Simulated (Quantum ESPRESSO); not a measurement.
# GaAs (F-43m): a volume series of phonon spectra, part 3 of 9

Wanted: mode Grüneisen parameters of GaAs and a free-energy fit over volumes.

Experimental results on record:
- volume expansion coefficient 16.2 1e-6/K, heat capacity C_P per formula unit 46.8 J/mol/K and bulk modulus 74.8 GPa near room temperature (given in “High-Throughput Prediction of Finite-Temperature Properties using the Quasi-Harmonic Approximation”, 2016, arXiv:1603.06924)

Quantum ESPRESSO 7.5; DFT PBE+D3(BJ), scalar-relativistic, plane waves, GBRV ultrasoft pseudopotentials.

So far. Step 2 (Probe on a coarse mesh): The start is under 0.36 GPa at this level and looks like an insulator or semiconductor on this mesh. Step 3 (Relaxation): After the last step pw.x solved the final cell once more on a basis chosen for it, which moves the energy without moving the atoms.

## (4) Ground state at this cell

A tight ground state at this cell gives the energy of this member; its pressure is the stress at this cutoff, which can carry an offset from the finite basis.

scf.in

```
&CONTROL
  calculation = 'scf'
  prefix      = 'x'
  outdir      = './tmp'
  pseudo_dir  = './pseudo'
  tprnfor     = .true.
  tstress     = .true.
/
&SYSTEM
  ibrav           = 0
  nat             = 2
  ntyp            = 2
  ecutwfc         = 45.0
  ecutrho         = 270.0
  occupations     = 'fixed'
  nbnd            = 14
  vdw_corr        = 'grimme-d3'
  dftd3_version   = 4
  dftd3_threebody = .false.
/
&ELECTRONS
  conv_thr         = 1.0d-12
  mixing_beta      = 0.7
  electron_maxstep = 100
/
ATOMIC_SPECIES
 Ga     69.7230  Ga.upf
 As     74.9216  As.upf
CELL_PARAMETERS angstrom
     0.000000000    2.836004806    2.836004806
     2.836004806    0.000000000    2.836004806
     2.836004806    2.836004806    0.000000000
ATOMIC_POSITIONS crystal
 Ga     0.000000000   0.000000000   0.000000000
 As     0.250000000   0.250000000   0.250000000
K_POINTS automatic
 12 12 12 0 0 0
```

Started as:

```bash
$ OMP_NUM_THREADS=1 mpirun -n 8 pw.x -nk 8 -in scf.in > scf.out
```

Log:

```text
[banner, memory and clock lines left out]
Program PWSCF v.7.5

     Message from routine setup:
     using ibrav=0 with symmetry is DISCOURAGED, use correct ibrav instead

     G-vector sticks info

     bravais-lattice index     =            0
     lattice parameter (alat)  =       7.5792  a.u.
     unit-cell volume          =     307.8559 (a.u.)^3
     number of atoms/cell      =            2
     number of atomic types    =            2
     number of electrons       =        24.00
     number of Kohn-Sham states=           14
     kinetic-energy cutoff     =      45.0000  Ry
     charge density cutoff     =     270.0000  Ry
     scf convergence threshold =      1.0E-12
     mixing beta               =       0.7000
     number of iterations used =            8  plain     mixing
     Exchange-correlation= SLA  PW   PBE  PBE
                           (   1   4   3   4   0   0   0)

     celldm(1)=   7.579156  celldm(2)=   0.000000  celldm(3)=   0.000000
     celldm(4)=   0.000000  celldm(5)=   0.000000  celldm(6)=   0.000000

     crystal axes: (cart. coord. in units of alat)
               a(1) = (   0.000000   0.707107   0.707107 )
               a(2) = (   0.707107   0.000000   0.707107 )
               a(3) = (   0.707107   0.707107   0.000000 )

     reciprocal axes: (cart. coord. in units 2 pi/alat)
               b(1) = ( -0.707107  0.707107  0.707107 )
               b(2) = (  0.707107 -0.707107  0.707107 )
               b(3) = (  0.707107  0.707107 -0.707107 )

     PseudoPot. # 1 for Ga read from file:
     ./pseudo/Ga.upf
     Pseudo is Ultrasoft + core correction, Zval = 19.0
     Using radial grid of  871 points,  6 beta functions with:
                l(1) =   0
                l(2) =   0
                l(3) =   1
                l(4) =   1
                l(5) =   2
                l(6) =   2
     Q(r) pseudized with  8 coefficients,  rinner =    1.250   1.250   1.250
                                                       1.250   1.250

     PseudoPot. # 2 for As read from file:
     ./pseudo/As.upf
     Pseudo is Ultrasoft + core correction, Zval =  5.0
     Using radial grid of  875 points,  6 beta functions with:
                l(1) =   0
                l(2) =   0
                l(3) =   1
                l(4) =   1
                l(5) =   2
                l(6) =   2
     Q(r) pseudized with  8 coefficients,  rinner =    1.300   1.300   1.300
                                                       1.300   1.300

     atomic species   valence    mass     pseudopotential
     Ga               19.00    69.72300     Ga( 1.00)
     As                5.00    74.92160     As( 1.00)

     24 Sym. Ops. (no inversion) found

   Cartesian axes

     site n.     atom                  positions (alat units)
         1        Ga     tau(   1) = (   0.0000000   0.0000000   0.0000000  )
         2        As     tau(   2) = (   0.3535534   0.3535534   0.3535534  )

     DFT-D3 Dispersion Correction (no 3-body):
       Reference C6 values for interpolation:

         atom   Coordination number   C6
         Ga         0.000           967.50
         Ga         0.960           843.30
         Ga         1.931           515.75
         Ga         2.923           344.63
         As         0.000           525.90
         As         0.989           508.38
         As         1.979           482.50
         As         2.971           448.57

       Values used:

         atom   Coordination number  R0_AB[au]  C6      C8
         Ga         4.161            3.740    344.63  38742.76
         As         4.235            3.461    448.57  34550.01

         Molecular C6 ( Ry / a.u.^6 ) =      1579.27

     number of k points=    72
                       cart. coord. in units 2pi/alat
        k(    1) = (   0.0000000   0.0000000   0.0000000), wk =   0.0011574
        k(    2) = (   0.0589256   0.0589256  -0.0589256), wk =   0.0092593
        k(    3) = (   0.1178511   0.1178511  -0.1178511), wk =   0.0092593
        k(    4) = (   0.1767767   0.1767767  -0.1767767), wk =   0.0092593
        k(    5) = (   0.2357023   0.2357023  -0.2357023), wk =   0.0092593
        k(    6) = (   0.2946278   0.2946278  -0.2946278), wk =   0.0092593
        k(    7) = (  -0.3535534  -0.3535534   0.3535534), wk =   0.0046296
        k(    8) = (   0.1178511   0.0000000  -0.0000000), wk =   0.0069444
        k(    9) = (   0.1767767   0.0589256  -0.0589256), wk =   0.0277778
        k(   10) = (   0.2357023   0.1178511  -0.1178511), wk =   0.0277778
        k(   11) = (   0.2946278   0.1767767  -0.1767767), wk =   0.0277778
        k(   12) = (   0.3535534   0.2357023  -0.2357023), wk =   0.0277778
        k(   13) = (  -0.2946278  -0.4124790   0.4124790), wk =   0.0277778
        k(   14) = (  -0.2357023  -0.3535534   0.3535534), wk =   0.0277778
        k(   15) = (  -0.1767767  -0.2946278   0.2946278), wk =   0.0277778
        k(   16) = (  -0.1178511  -0.2357023   0.2357023), wk =   0.0277778
[...]
k(   65) = (  -0.2357023  -0.4714045   0.7071068), wk =   0.0277778
        k(   66) = (  -0.1767767  -0.4124790   0.6481812), wk =   0.0555556
        k(   67) = (  -0.1178511  -0.3535534   0.5892557), wk =   0.0277778
        k(   68) = (  -0.1178511  -0.4714045   0.7071068), wk =   0.0277778
        k(   69) = (  -0.0589256  -0.4124790   0.6481812), wk =   0.0555556
        k(   70) = (   0.0000000  -0.3535534   0.5892557), wk =   0.0277778
        k(   71) = (  -0.7071068   0.2357023   0.0000000), wk =   0.0138889
        k(   72) = (  -0.7071068   0.3535534   0.0000000), wk =   0.0069444

     Dense  grid:    23049 G-vectors     FFT dimensions: (  40,  40,  40)

     Smooth grid:    12507 G-vectors     FFT dimensions: (  36,  36,  36)

     Initial potential from superposition of free atoms

     starting charge      22.9998, renormalised to      24.0000
     Starting wfcs are   16 randomized atomic wfcs

     per-process dynamical memory:    33.5 Mb

     Self-consistent Calculation

     iteration #  1     ecut=    45.00 Ry     beta= 0.70
     Davidson diagonalization with overlap
     ethr =  1.00E-02,  avg # of iterations =  3.2

     total energy              =    -451.53258392 Ry
     estimated scf accuracy    <       6.43346835 Ry

     iteration #  2     ecut=    45.00 Ry     beta= 0.70
     Davidson diagonalization with overlap
     ethr =  1.00E-02,  avg # of iterations =  3.0

     total energy              =    -455.01000965 Ry
     estimated scf accuracy    <       6.22276176 Ry

     iteration #  3     ecut=    45.00 Ry     beta= 0.70
     Davidson diagonalization with overlap
[...]
-3.9463   0.9227   6.0914   6.0914   8.1945  11.8289

          k =-0.3536-0.3536 0.3536 (  1568 PWs)   bands (ev):

   -87.1353 -87.1352 -87.1352  -7.6354  -7.5376  -7.5376  -7.4752  -7.4752
    -3.7597   0.5756   6.0371   6.0371   8.1388  11.8018

          k = 0.1179 0.0000-0.0000 (  1551 PWs)   bands (ev):

   -87.1351 -87.1350 -87.1350  -7.5666  -7.5536  -7.5536  -7.4805  -7.4784
    -5.3915   5.8842   6.8361   6.8361   8.8614  10.5512

          k = 0.1768 0.0589-0.0589 (  1552 PWs)   bands (ev):

   -87.1352 -87.1350 -87.1349  -7.5797  -7.5501  -7.5494  -7.4817  -7.4776
    -5.2071   4.7702   6.5194   6.6006   9.3291  10.5410

          k = 0.2357 0.1179-0.1179 (  1562 PWs)   bands (ev):

   -87.1354 -87.1351 -87.1350  -7.5976  -7.5458  -7.5440  -7.4822  -7.4767
    -4.8823   3.4355   6.2171   6.2795   9.2694  11.0111

          k = 0.2946 0.1768-0.1768 (  1573 PWs)   bands (ev):

   -87.1356 -87.1352 -87.1351  -7.6156  -7.5415  -7.5393  -7.4815  -7.4755
    -4.4560   2.1883   5.9316   5.9953   9.0486  11.4100

          k = 0.3536 0.2357-0.2357 (  1562 PWs)   bands (ev):

   -87.1355 -87.1351 -87.1350  -7.6294  -7.5384  -7.5364  -7.4794  -7.4746
    -4.0132   1.1905   5.6414   5.8840   8.8625  11.5346

          k =-0.2946-0.4125 0.4125 (  1558 PWs)   bands (ev):

   -87.1353 -87.1351 -87.1351  -7.6362  -7.5368  -7.5355  -7.4772  -7.4748
    -3.7272   0.6475   5.4499   5.8926   8.7650  11.5933

          k =-0.2357-0.3536 0.3536 (  1565 PWs)   bands (ev):

   -87.1354 -87.1352 -87.1351  -7.6346  -7.5367  -7.5363  -7.4765  -7.4760
    -3.7914   0.7644   5.3782   6.0172   8.7716  11.7104

          k =-0.1768-0.2946 0.2946 (  1568 PWs)   bands (ev):

   -87.1356 -87.1352 -87.1350  -7.6250  -7.5390  -7.5382  -7.4788  -7.4761
    -4.1552   1.4877   5.4381   6.2419   8.8796  11.9045

          k =-0.1179-0.2357 0.2357 (  1575 PWs)   bands (ev):

   -87.1356 -87.1353 -87.1351  -7.6090  -7.5435  -7.5413  -7.4806  -7.4770
    -4.6066   2.5847   5.6366   6.5350   9.0622  11.7387

          k =-0.0589-0.1768 0.1768 (  1558 PWs)   bands (ev):

[...]
k =-0.0000-0.1179 0.1179 (  1550 PWs)   bands (ev):

[...]
k = 0.2357 0.0000-0.0000 (  1559 PWs)   bands (ev):

[...]
k = 0.2946 0.0589-0.0589 (  1562 PWs)   bands (ev):

[...]
k = 0.3536 0.1179-0.1179 (  1560 PWs)   bands (ev):

[...]
k = 0.4125 0.1768-0.1768 (  1579 PWs)   bands (ev):

[...]
k =-0.2357-0.4714 0.4714 (  1567 PWs)   bands (ev):

[...]
k =-0.1768-0.4125 0.4125 (  1565 PWs)   bands (ev):

[...]
k =-0.1179-0.3536 0.3536 (  1569 PWs)   bands (ev):

[...]
k =-0.0589-0.2946 0.2946 (  1561 PWs)   bands (ev):

[...]
k = 0.0000-0.2357 0.2357 (  1558 PWs)   bands (ev):

[...]
k = 0.3536 0.0000 0.0000 (  1587 PWs)   bands (ev):

[...]
k = 0.4125 0.0589-0.0589 (  1569 PWs)   bands (ev):

[...]
k = 0.4714 0.1179-0.1179 (  1578 PWs)   bands (ev):

[...]
k =-0.1768-0.5303 0.5303 (  1572 PWs)   bands (ev):

[...]
k =-0.1179-0.4714 0.4714 (  1570 PWs)   bands (ev):

[...]
k =-0.0589-0.4125 0.4125 (  1568 PWs)   bands (ev):

[...]
k = 0.0000-0.3536 0.3536 (  1564 PWs)   bands (ev):

[...]
k = 0.4714 0.0000-0.0000 (  1580 PWs)   bands (ev):

[...]
k = 0.5303 0.0589-0.0589 (  1583 PWs)   bands (ev):

[...]
k =-0.1179-0.5893 0.5893 (  1582 PWs)   bands (ev):

[...]
k =-0.0589-0.5303 0.5303 (  1571 PWs)   bands (ev):

[...]
k = 0.5893 0.0000-0.0000 (  1592 PWs)   bands (ev):

[...]
k = 0.0000-0.5893 0.5893 (  1582 PWs)   bands (ev):

[...]
k =-0.7071 0.0000 0.0000 (  1588 PWs)   bands (ev):

[...]
k = 0.2357 0.1179 0.0000 (  1564 PWs)   bands (ev):

[...]
k = 0.2946 0.1768-0.0589 (  1565 PWs)   bands (ev):

[...]
k = 0.3536 0.2357-0.1179 (  1571 PWs)   bands (ev):

[...]
k = 0.3536 0.1179 0.0000 (  1568 PWs)   bands (ev):

[...]
k = 0.4125 0.1768-0.0589 (  1571 PWs)   bands (ev):

[...]
k = 0.0000-0.2357 0.3536 (  1566 PWs)   bands (ev):

[...]
k = 0.4714 0.1179-0.0000 (  1566 PWs)   bands (ev):

[...]
k = 0.0000-0.3536 0.4714 (  1568 PWs)   bands (ev):

[...]
k =-0.1179-0.5893 0.7071 (  1574 PWs)   bands (ev):

[...]
k =-0.0589-0.5303 0.6482 (  1579 PWs)   bands (ev):

[...]
k =-0.0000-0.4714 0.5893 (  1572 PWs)   bands (ev):

[...]
k =-0.7071 0.1179-0.0000 (  1572 PWs)   bands (ev):

[...]
k =-0.2357-0.4714 0.7071 (  1572 PWs)   bands (ev):

   -87.1354 -87.1354 -87.1352  -7.6414  -7.5299  -7.5232  -7.4892  -7.4730
[...]
k =-0.1768-0.4125 0.6482 (  1571 PWs)   bands (ev):

   -87.1355 -87.1353 -87.1352  -7.6469  -7.5293  -7.5195  -7.4878  -7.4744
[...]
k =-0.1179-0.3536 0.5893 (  1566 PWs)   bands (ev):

   -87.1355 -87.1353 -87.1351  -7.6488  -7.5293  -7.5183  -7.4868  -7.4753
[...]
k =-0.1179-0.4714 0.7071 (  1580 PWs)   bands (ev):

   -87.1355 -87.1355 -87.1353  -7.6534  -7.5239  -7.5149  -7.4926  -7.4720
    -3.2129   0.7735   3.8027   4.3973  10.4646  10.7772

          k =-0.0589-0.4125 0.6482 (  1580 PWs)   bands (ev):

   -87.1356 -87.1355 -87.1352  -7.6536  -7.5258  -7.5139  -7.4902  -7.4741
    -3.0494   0.6138   3.5367   4.2612  10.7328  11.8642

          k = 0.0000-0.3536 0.5893 (  1581 PWs)   bands (ev):

   -87.1356 -87.1356 -87.1352  -7.6512  -7.5278  -7.5154  -7.4883  -7.4753
    -3.1151   0.6888   3.4277   4.4604  10.9316  12.2510

          k =-0.7071 0.2357 0.0000 (  1586 PWs)   bands (ev):

   -87.1357 -87.1355 -87.1353  -7.6576  -7.5214  -7.5122  -7.4936  -7.4718
    -2.9893   0.5183   3.8623   4.0050  10.4433  10.6005

          k =-0.7071 0.3536 0.0000 (  1564 PWs)   bands (ev):

   -87.1354 -87.1354 -87.1351  -7.6541  -7.5261  -7.5128  -7.4897  -7.4749
    -2.9751   0.5680   3.6745   3.8655  11.7445  11.8799

     highest occupied, lowest unoccupied level (ev):     7.1631    7.6150

!    total energy              =    -455.71237389 Ry
     estimated scf accuracy    <          5.4E-13 Ry

     The total energy is the sum of the following terms:
     one-electron contribution =    -408.13916138 Ry
     hartree contribution      =     211.94644557 Ry
     xc contribution           =     -80.14539173 Ry
     ewald contribution        =    -179.32701137 Ry
     DFT-D3 Dispersion         =      -0.04725498 Ry

     convergence has been achieved in  15 iterations

     Forces acting on atoms (cartesian axes, Ry/au):

     atom    1 type  1   force =     0.00000000    0.00000000   -0.00000000
     atom    2 type  2   force =    -0.00000000   -0.00000000    0.00000000

     Total force =     0.000000     Total SCF correction =     0.000000

     Computing stress (Cartesian axis) and pressure

          total   stress  (Ry/bohr**3)                   (kbar)     P=        0.12
   0.00000079  -0.00000000   0.00000000            0.12       -0.00        0.00
  -0.00000000   0.00000079   0.00000000           -0.00        0.12        0.00
  -0.00000000   0.00000000   0.00000079           -0.00        0.00        0.12

     XML data file, charge density, pseudopotentials, collected wavefunctions
```

Run time: 4.2 s. Hardware: 8 MPI ranks of AMD EPYC 9B45 (Zen 5), shared host.

This step gave:

| Property | Result |
| --- | --- |
| pressure | 0.01200 GPa |

On a basis chosen for the relaxed cell the pressure is 0.012 GPa, small enough for phonons.

## (5) Ph1.000 field d3hess

d3hess.in

```
&INPUT
  prefix = 'x'
  outdir = './tmp'
  step   = 0.001
/
```

Started as:

```bash
$ d3hess.x -in d3hess.in > d3hess.out
```

Log:

```text
[banner, memory and clock lines left out]
Program d3hess v.7.5

     ./tmp/x.save/

     IMPORTANT: XC functional enforced from input :
     Exchange-correlation= PBE
                           (   1   4   3   4   0   0   0)
     Any further DFT definition will be discarded
     Please, verify this is what you really want

     G-vector sticks info

     Differentiation step:           0.001000000000
     DFT-D3 version:    4
     DFT-D3 threebody: F
     Using a general (and memory consuming) algorithm for any q

 |G(force)| =   1.0373051323871993E-002  supercell gradient
 |G(force)| =   2.0481091870941616E-008  supercell gradient for atoms in the unit cell
 |G(force)| =   2.0481091870941616E-008  unit cell gradient

     Number of images for CN:    7   7   7

     Number of images for VdW:   16  16  16

     DFT-D3 dispersion forces in the unit cell:
     atom    1 type  1   force =     0.00000001    0.00000001    0.00000001
     atom    2 type  2   force =    -0.00000001   -0.00000001   -0.00000001

     Number of cells replicated along each semiaxis:   16  16  16

     Number of cells used for Hessian allocations:   16  16  16
     Number of cells in the supercell (Hessian):     35937
     Number of atoms in the supercell (Hessian):     71874
     Hessian allocation dimensions:   1293732

     Three body terms in DFT-D3 disabled for Hessian calculation
     Displacement step:    1   1  -1

 |G(force)| =   1.2731435224151825E-002  supercell gradient
 |G(force)| =   5.6112830271340016E-008  supercell gradient for atoms in the unit cell
 |G(force)| =   5.6112830271340016E-008  unit cell gradient
     Displacement step:    1   1   1

 |G(force)| =   1.2731562401680061E-002  supercell gradient
 |G(force)| =   4.2440734191281570E-008  supercell gradient for atoms in the unit cell
 |G(force)| =   4.2440734191281570E-008  unit cell gradient
 |H(unit cell)| =   8.4899781144905737E-008
     Displacement step:    1   2  -1

 |G(force)| =   1.2731435224151995E-002  supercell gradient
 |G(force)| =   5.6112830271334206E-008  supercell gradient for atoms in the unit cell
 |G(force)| =   5.6112830271334206E-008  unit cell gradient
     Displacement step:    1   2   1

 |G(force)| =   1.2731562401680096E-002  supercell gradient
 |G(force)| =   4.2440734191439138E-008  supercell gradient for atoms in the unit cell
 |G(force)| =   4.2440734191439138E-008  unit cell gradient
 |H(unit cell)| =   8.4899781148046945E-008
     Displacement step:    1   3  -1

 |G(force)| =   1.2731435224152033E-002  supercell gradient
 |G(force)| =   5.6112830270538650E-008  supercell gradient for atoms in the unit cell
 |G(force)| =   5.6112830270538650E-008  unit cell gradient
     Displacement step:    1   3   1

 |G(force)| =   1.2731562401680061E-002  supercell gradient
 |G(force)| =   4.2440734192134711E-008  supercell gradient for atoms in the unit cell
 |G(force)| =   4.2440734192134711E-008  unit cell gradient
 |H(unit cell)| =   8.4899781145949149E-008
     Displacement step:    2   1  -1

 |G(force)| =   1.0373463411515939E-002  supercell gradient
 |G(force)| =   5.8620163120455682E-008  supercell gradient for atoms in the unit cell
 |G(force)| =   5.8620163120455682E-008  unit cell gradient
     Displacement step:    2   1   1

 |G(force)| =   1.0372742463123561E-002  supercell gradient
 |G(force)| =   8.5946245931300056E-008  supercell gradient for atoms in the unit cell
 |G(force)| =   8.5946245931300056E-008  unit cell gradient
 |H(unit cell)| =   1.3091262573490632E-007
     Displacement step:    2   2  -1

 |G(force)| =   1.0373463411516032E-002  supercell gradient
 |G(force)| =   5.8620163120621324E-008  supercell gradient for atoms in the unit cell
 |G(force)| =   5.8620163120621324E-008  unit cell gradient
     Displacement step:    2   2   1

 |G(force)| =   1.0372742463123440E-002  supercell gradient
 |G(force)| =   8.5946245934429287E-008  supercell gradient for atoms in the unit cell
 |G(force)| =   8.5946245934429287E-008  unit cell gradient
 |H(unit cell)| =   1.3091262574279008E-007
     Displacement step:    2   3  -1

 |G(force)| =   1.0373463411515947E-002  supercell gradient
 |G(force)| =   5.8620163122568288E-008  supercell gradient for atoms in the unit cell
 |G(force)| =   5.8620163122568288E-008  unit cell gradient
     Displacement step:    2   3   1

 |G(force)| =   1.0372742463123474E-002  supercell gradient
 |G(force)| =   8.5946245936043957E-008  supercell gradient for atoms in the unit cell
 |G(force)| =   8.5946245936043957E-008  unit cell gradient
 |H(unit cell)| =   1.3091262574291771E-007

     Writing Hessian on file: ./tmp/x.hess
```

Elapsed: 1.6 s, on 1 thread.

[end of part 3 of 9]

[Logs are printed without paths, hosts, clocks, repeated set-up lines and the standing remarks that a program may print on its own settings, such as how far it seeks lower states.]

[Hosts, paths, dates, database ids (printed as entryN), source tags and the programs' standing remarks are cut or masked in the printed files.]

[A step with changed settings may run another functional than the one named; its input shows which.]

[Of the runs on displaced cells, only some may be shown.]
